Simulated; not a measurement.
# LaCoO3, mode at q = (-0.5, -0.5, -0.5) of 223.0i cm⁻¹, pattern of space group no. 140: energy from the parent against largest atomic shift, fitted and tested on a withheld row

System: LaCoO3, mode at q = (-0.5, -0.5, -0.5) of 223.0i cm⁻¹, pattern of space group no. 140, 2 La, 2 Co and 6 O in the cell. Cell as run: a = 5.322, b = 5.322, c = 5.322 Å, angles 90.0, 60.0, 60.0°, 10 atoms. From the study “LaCoO3 (Pm-3m): following an unstable mode”.

Method: DFT PBEsol, scalar-relativistic, plane waves, PAW; PAW set soft_1. Settings shared by all rows: cutoff 420 eV, Methfessel-Paxton occupations, smearing width 0.2 eV. Each path keeps the symmetry of its pattern, so a lower phase may lie along a pattern not tried. The q mesh stands for a supercell only 7.5 Å across, so branches between the solved wavevectors are rough. The phonon runs are without spin polarisation, although Co often carries a moment. Spin-orbit coupling is left out, which can matter for the heavy elements here.

Results; the value marked ? is withheld:

```csv
largest atomic shift (Å),energy from the parent (meV/atom)
0,0.0
0.04,-1.0
0.08,-3.7
0.14,-10.0
0.22,-19.3
0.32,?
0.45,-3.5
0.6,92.3
```

Fit the rows given and predict the energy from the parent at largest atomic shift = 0.32 Å.

**Law.** Measured from the parent, where it is zero, the energy is expanded in even powers of the amplitude, as for a mode whose two signs are alike. In symbols, E = c2 u² + c4 u⁴ + c6 u⁶, with energy from the parent in meV/atom.

**Fit.** Least squares on 6 rows gives c2 = -550.444, c4 = 3137.76 and c6 = -2490.5.

```csv
largest atomic shift (Å),computed,fit,computed − fit
0.04,-1.0,-0.87,-0.13
0.08,-3.7,-3.39,-0.31
0.14,-10.0,-9.60,-0.40
0.22,-19.3,-19.57,0.27
0.45,-3.5,-3.48,-0.02
0.6,92.3,92.30,0.00
```

The quadratic term is negative, so the parent is unstable along this mode; the fit's minimum lies at u = 0.315 Å, 26.2 meV/atom down.

**Prediction.** At largest atomic shift = 0.32 Å the law predicts -26.14 meV/atom. The computed value is -24.6 meV/atom, 1.54 above the prediction (5.9 % of it). The row lies between fitted rows, so this is an interpolation. The miss is 6.4 times the rms residual of the fit, 0.24.

Wall times in the study that this comes from, which may hold more runs than are used here (PBEsol, LaCoO3, cutoff 420 eV), all on 4 threads of Intel Xeon Platinum 8259CL at 2.50GHz (Skylake/Cascade Lake), shared host:

| run | atoms | k-mesh | q-mesh | runs | wall time |
| --- | --- | --- | --- | --- | --- |
| SCF | 5 | 6×6×6 | – | 1 | 1.9 s |
| cell relaxation | 5 | 6×6×6 | – | 1 | 5.9 s |
| cell relaxation | 5 | 10×10×10 | – | 1 | 12 s |
| cell relaxation | 5 | 12×12×12 | – | 1 | 15 s |
| DFPT phonons | 5 | 12×12×12 | – | 1 | 2.1 min |
| DFPT phonons | 5 | 12×12×12 | 2×2×2 | 3 | 8.5 to 10 min each |
| SCF | 5 | 12×12×12 | – | 2 | 4.9 to 5 s each |
| SCF | 10 | 10×10×10 | – | 8 | 11 to 22 s each |

[Logs are printed without paths, hosts, clocks, repeated set-up lines and the standing remarks that a program may print on its own settings, such as how far it seeks lower states.]

[Hosts, paths, dates, database ids (printed as entryN), source tags and the programs' standing remarks are cut or masked in the printed files.]
